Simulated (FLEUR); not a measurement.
## Magnetic state of Mn3Sn from several starts

Aim: find out whether Mn3Sn carries moments, and which collinear order costs least.

Main program and level: FLEUR MaX-R8.1; PBE; all-electron FLAPW, Dirac cores, scalar-relativistic bands.

The experiments to compare with:

For Mn3Sn, hexagonal kagome, inverse triangular antiferromagnet (bulk crystal), “Flat band-engineered spin-density wave and the emergent multi-k magnetic state in the topological kagome metal Mn3Sn” (2023, arxiv:2306.04312) quotes earlier work: moment (ordered moment per Mn, earlier study) 3 ± 0.01 μB [literature value from an earlier study, temperature not stated; this work finds about …].

## Step 1: Starting point

Symmetry: P6_3/mmc, No. 194, hexagonal system. Conventional cell: a = 5.670 Å, b = 5.670 Å, c = 4.530 Å, α = 90.00°, β = 90.00°, γ = 120.00°. Nearest to Mn lie 4 Sn at 2.79 to 2.84 Å and 8 Mn at 2.80 to 2.84 Å. Nearest to Sn lie 12 Mn at 2.79 to 2.84 Å. Farther neighbours are not listed.

Coordinates:

```xyz
8
Lattice="5.6700 0.0000 0.0000 -2.8350 4.9104 0.0000 0.0000 0.0000 4.5300" Properties=species:S:1:pos:R:3 pbc="T T T"
Mn    2.8350    3.2703    1.1325
Mn   -1.4147    4.0903    3.3975
Mn    1.4203    0.8200    1.1325
Mn    0.0000    1.6401    3.3975
Mn    4.2497    0.8200    1.1325
Mn    1.4147    4.0903    3.3975
Sn    0.0000    3.2736    1.1325
Sn    2.8350    1.6368    3.3975
```

## Step 2: Run 1 (ferro ++++++)

The parallel start is the test of whether parallel moments hold.

inpgen writes inp.xml from crystal.txt; cutoffs, mixing, functional, smearing and local orbitals are then set in the file. The k list default-1 (kpts.xml, not shown) is a Γ-centred 8×8×8 mesh; where the ranks do not divide the number of points, some are split in two of half the weight.

Input file inp.xml:

```
<?xml version="1.0" encoding="UTF-8" standalone="no"?>
<fleurInput fleurInputVersion="0.39">
   <comment>
      Mn3Sn
   </comment>
   <calculationSetup>
      <cutoffs Kmax="3.6" Gmax="10.8" GmaxXC="10.8" numbands="0"/>
      <scfLoop itmax="90" minDistance="0.00002" maxIterBroyd="15" imix="Anderson" alpha="0.05" precondParam="0.0" spinf="2.0" sdNocoIR="T"/>
      <coreElectrons ctail="T" frcor="F" kcrel="0" coretail_lmax="0"/>
      <xcFunctional name="pbe" relativisticCorrections="F"/>
      <magnetism jspins="2"/>
      <soc l_soc="F" theta="0.0" phi="0.0" spav="F"/>
      <expertModes spex="0" secvar="F"/>
      <geometryOptimization l_f="F" forcealpha="1.0" forcemix="BFGS" epsdisp="0.00001" epsforce="0.00001"/>
      <ldaU l_linMix="F" mixParam="0.05" spinf="1.0"/>
   </calculationSetup>
   <cell>
      <bzIntegration valenceElectrons="118.0" mode="hist" fermiSmearingEnergy="0.00367493">
         <kPointListSelection listName="default-1"/>
         <xi:include xmlns:xi="http://www.w3.org/2001/XInclude" href="kpts.xml"> </xi:include>
      </bzIntegration>
      <xi:include xmlns:xi="http://www.w3.org/2001/XInclude" href="sym.xml"> </xi:include>
      <bulkLattice scale="1.0">
         <bravaisMatrix>
            <row-1>   10.7147471265197929    -0.0000000000188973     0.0000000000000000</row-1>
            <row-2>   -5.3573735632598964     9.2792432067017412     0.0000000000000000</row-2>
            <row-3>    0.0000000000000000     0.0000000000000000     8.5604593444379997</row-3>
         </bravaisMatrix>
      </bulkLattice>
   </cell>
   <atomSpecies>
      <species name="Manganese 3.500" element="Mn" atomicNumber="25">
         <mtSphere radius="2.57" gridPoints="849" logIncrement="0.014"/>
         <atomicCutoffs lmax="10" lnonsphr="8"/>
         <electronConfig flipSpins="F">
            <coreConfig>(1s1/2) (2s1/2) (2p1/2) (2p3/2)</coreConfig>
            <valenceConfig>(3s1/2) (3p1/2) (3p3/2) (4s1/2) (3d3/2) (3d5/2)</valenceConfig>
            <stateOccupation state="(3d3/2)" spinUp="1.25" spinDown="0.75"/>
            <stateOccupation state="(3d5/2)" spinUp="3.0" spinDown="0.0"/>
         </electronConfig>
         <energyParameters s="4" p="4" d="3" f="4"/>
         <lo type="SCLO" l="0" n="3" eDeriv="0"/>
         <lo type="SCLO" l="1" n="3" eDeriv="0"/>
      </species>
      <species name="Tin (Sn)" element="Sn" atomicNumber="50">
         <mtSphere radius="2.57" gridPoints="849" logIncrement="0.015"/>
         <atomicCutoffs lmax="10" lnonsphr="8"/>
         <electronConfig flipSpins="F">
            <coreConfig>(1s1/2) (2s1/2) (2p1/2) (2p3/2) (3s1/2) (3p1/2) (3p3/2) (4s1/2) (3d3/2) (3d5/2) (4p1/2) (4p3/2)</coreConfig>
            <valenceConfig>(5s1/2) (4d3/2) (4d5/2) (5p1/2) (5p3/2)</valenceConfig>
            <stateOccupation state="(5p1/2)" spinUp="0.333333" spinDown="0.333333"/>
            <stateOccupation state="(5p3/2)" spinUp="0.666667" spinDown="0.666667"/>
         </electronConfig>
         <energyParameters s="5" p="5" d="5" f="4"/>
         <lo type="SCLO" l="2" n="4" eDeriv="0"/>
      </species>
   </atomSpecies>
   <atomGroups>
      <atomGroup species="Manganese 3.500">
         <relPos label="                   1">-.1670000000 -.3340000000 1.000/4.000</relPos>
         <relPos label="                   2">.1670000000 -.1670000000 -1.000/4.000</relPos>
         <relPos label="                   3">.3340000000 .1670000000 1.000/4.000</relPos>
         <relPos label="                   4">.1670000000 .3340000000 -1.000/4.000</relPos>
         <relPos label="                   5">-.1670000000 .1670000000 1.000/4.000</relPos>
         <relPos label="                   6">-.3340000000 -.1670000000 -1.000/4.000</relPos>
         <force calculate="T" relaxXYZ="TTT"/>
      </atomGroup>
      <atomGroup species="Tin (Sn)">
         <relPos label="                   7">1.000/3.000 -1.000/3.000 1.000/4.000</relPos>
         <relPos label="                   8">-1.000/3.000 1.000/3.000 -1.000/4.000</relPos>
         <force calculate="T" relaxXYZ="TTT"/>
      </atomGroup>
   </atomGroups>
   <output dos="F" band="F" slice="F">
      <bandDOS minEnergy="-.5*Htr" maxEnergy="0.5*Htr" sigma="0.015" storeEVData="T"/>
      <plotting iplot="0" polar="F">
         <plot TwoD="T" vec1="  1.0  0.0  0.0" vec2="  0.0  1.0  0.0" vec3="  0.0  0.0  1.0" zero="  0.0  0.0  0.0" file="plot"/>
      </plotting>
      <moessbauerParams electricFieldGradient="F" isomerShift="F" coreHyperfine="F" valenceHyperfine="F"/>
   </output>
</fleurInput>
```

Input file crystal.txt:

```
Mn3Sn
&input film=F cartesian=F /
5.67000000002  -0.00000000001  0.00000000000
-2.83500000001  4.91036403948  0.00000000000
0.00000000000  0.00000000000  4.53000000000
1.8897261246
1.0 1.0 1.0

8
25 0.83300000000  0.66600000000  0.25000000000 : 3.500
25 0.16700000000  0.83300000000  0.75000000000 : 3.500
25 0.33400000000  0.16700000000  0.25000000000 : 3.500
25 0.16700000000  0.33400000000  0.75000000000 : 3.500
25 0.83300000000  0.16700000000  0.25000000000 : 3.500
25 0.66600000000  0.83300000000  0.75000000000 : 3.500
50 0.33333333333  0.66666666667  0.25000000000
50 0.66666666667  0.33333333333  0.75000000000

&kpt div1=8 div2=8 div3=8 gamma=T /
```

On the command line:

```sh
> OMP_NUM_THREADS=1 inpgen -f crystal.txt > inpgen.log  # inp.xml is then edited as shown
> OMP_NUM_THREADS=1 mpirun -n 8 fleur_MPI > fleur.log
```

Output:

```text
Welcome to FLEUR        (www.flapw.de)
      MaX-Release 8.1          (www.max-centre.eu)

 ========== k-point set info ==========
 Selected k-point list: default-1
 k-point list type: mesh
 0 x 0 x 0
 Number of k points: 56

 ------------Calculation Setup---------------------------
 Number of MPI-tasks      :            8
 Number of PE/node        :            8
 Number of OMP-threads    :            1
 k-points in parallel     :            8
 pe's per k-point         :            1
 No of k-point loops      :            7
 Eigenvalue solver        :       lapack
 Number of basis functions:          758
 Approximate size of matrices (H+S) per k-point:         0.009 GB
 --------------------------------------------------------
 Iteration:     1   Distance:       5.64102356 me/bohr^3
 Iteration:     2   Distance:       5.07423618 me/bohr^3
 Iteration:     3   Distance:       3.82371773 me/bohr^3
 Iteration:     4   Distance:       1.73358945 me/bohr^3
 Iteration:     5   Distance:       1.42681749 me/bohr^3
 Iteration:     6   Distance:       0.64703167 me/bohr^3
 Iteration:     7   Distance:       0.38332321 me/bohr^3
 Iteration:     8   Distance:       0.25645685 me/bohr^3
 Iteration:     9   Distance:       0.18162129 me/bohr^3
 Iteration:    10   Distance:       0.15221861 me/bohr^3
 Iteration:    11   Distance:       0.06127917 me/bohr^3
 Iteration:    12   Distance:       0.02966545 me/bohr^3
 Iteration:    13   Distance:       0.01991413 me/bohr^3
 Iteration:    14   Distance:       0.00610736 me/bohr^3
 Iteration:    15   Distance:       0.00579606 me/bohr^3
 Iteration:    16   Distance:       0.00579877 me/bohr^3
 Iteration:    17   Distance:       0.00565335 me/bohr^3
 Iteration:    18   Distance:       0.00098649 me/bohr^3
 Iteration:    19   Distance:       0.00040951 me/bohr^3
 Iteration:    20   Distance:       0.00013037 me/bohr^3
 Iteration:    21   Distance:       0.00023167 me/bohr^3
 Iteration:    22   Distance:       0.00005537 me/bohr^3
 Iteration:    23   Distance:       0.00001194 me/bohr^3

 ********************************************************************
 Run finished successfully
 Stop message:
   all done
 ********************************************************************

--- out.xml (last complete iteration) ---
<iteration numberForCurrentRun="   23" overallNumber="   23">
         [... left out ...]
         <bandgap value="0.0045307682" units="eV"/>
         <sumValenceSingleParticleEnergies value="-79.5710928830" units="Htr"/>
         <FermiEnergy value="0.3267498872" units="Htr"/>
         <valenceDensity>
            <mtCharges spin="1">
               <mtCharge atomType="1" total="8.7011220" s="1.2140088" p="3.2227603" d="4.2453704" f="0.0147170"/>
               <mtCharge atomType="2" total="6.0652970" s="0.5013713" p="0.5247042" d="5.0098552" f="0.0232960"/>
            </mtCharges>
            <mtCharges spin="2">
               <mtCharge atomType="1" total="5.5132131" s="1.2082714" p="3.2138585" d="1.0793670" f="0.0098278"/>
               <mtCharge atomType="2" total="6.2184197" s="0.5267353" p="0.6791468" d="4.9964636" f="0.0143103"/>
            </mtCharges>
            <spinDependentCharge spin="1" total="68.4177225" interstitial="4.0803963" mtSpheres="64.3373262"/>
            <spinDependentCharge spin="2" total="49.5822775" interstitial="4.0661593" mtSpheres="45.5161182"/>
            <totalCharge value="118.0000000000"/>
         </valenceDensity>
         [... left out ...]
         <allElectronCharges>
            <spinDependentCharge spin="1" total="134.4177225" interstitial="4.0820430" mtSpheres="130.3356794"/>
            <spinDependentCharge spin="2" total="115.5822775" interstitial="4.0678342" mtSpheres="111.5144433"/>
            <totalCharge value="249.9999999744"/>
         </allElectronCharges>
         <magneticMomentsInMTSpheres units="muBohr">
            <globalMagMoment atomType="1" vec="0.00000   0.00000   3.18791"/>
            <localMagMoment atomType="1" vec="0.00000   0.00000   3.18791"/>
            <globalMagMoment atomType="2" vec="0.00000   0.00000  -0.15311"/>
            <localMagMoment atomType="2" vec="0.00000   0.00000  -0.15311"/>
         </magneticMomentsInMTSpheres>
         <moessbauerParams unitsHFF="kG" unitsIS="e/bohr^3" unitsEFG="Htr/bohr^2">
         </moessbauerParams>
         <totalEnergy value="   -19310.1510071190" units="Htr">
            <sumOfEigenvalues value="   -11484.0038204325">
               <coreElectrons value="-11404.4327275495"/>
               <valenceElectrons value="-79.5710928830"/>
            </sumOfEigenvalues>
            <densityCoulombPotentialIntegral value="-30697.0220823556"/>
            <densityEffectivePotentialIntegral value="-31536.3103561958"/>
            <chargeDenXCDenIntegral value="-644.9335753676"/>
            <FockExchangeEnergyValence value="0.0000000000"/>
            <FockExchangeEnergyCore value="0.0000000000"/>
            <atomTypeDependentContributions atomType="1">
               <electronNucleiInteractionDifferentMTs value="8297.0036435157"/>
               <MadelungTerm value="-47.7684961480"/>
            </atomTypeDependentContributions>
            <atomTypeDependentContributions atomType="2">
               <electronNucleiInteractionDifferentMTs value="14977.6407339433"/>
               <MadelungTerm value="-46.6000527299"/>
            </atomTypeDependentContributions>
            <tkbTimesEntropy value="0.0079637544"/>
            <freeEnergy value="-19310.1589708733"/>
            <extrapolationTo0K value="-19310.1549889962"/>
         </totalEnergy>
         <densityConvergence units="me/bohr^3">
            <chargeDensity spin="1" distance="0.0000084558"/>
            <chargeDensity spin="2" distance="0.0000074794"/>
            <overallChargeDensity distance="0.0000119425"/>
            <spinDensity distance="0.0000105953"/>
         </densityConvergence>
      </iteration>
```

Wall time 2.3 min (8 MPI ranks of Arm Neoverse V2, shared host); peak memory 0.71 GiB.

Spin moment in the muffin-tin sphere by atom:

| atom | spin moment in the muffin-tin sphere (μB) |
| --- | --- |
| Mn1 | 3.19 |
| Mn2 | 3.19 |
| Mn3 | 3.19 |
| Mn4 | 3.19 |
| Mn5 | 3.19 |
| Mn6 | 3.19 |
| Sn7 | -0.15 |
| Sn8 | -0.15 |

This step gave:

| Item | Value |
| --- | --- |
| free energy | -525456.1942 eV |
| program's band gap on this mesh (in a metal only a level spacing) | 0.004531 eV |
| magnetization | 18.84 μB |
| final state | ferromagnetic, with opposed induced moments |

After 23 cycles the largest moment stands at 3.19 μB.

(Part 1 of 3 ends here.)

[Logs and program files are shortened in this print: banners, set-up blocks, solver, clock and traceback lines can be left out without a mark of their own.]

[Logs are printed without paths, hosts, clocks, repeated set-up lines and the standing remarks that a program may print on its own settings, such as how far it seeks lower states.]

[Hosts, paths, dates, database ids (printed as entryN), source tags and the programs' standing remarks are cut or masked in the printed files.]

[Where a cell is said to come from a database of computed structures, the database is the Materials Project.]
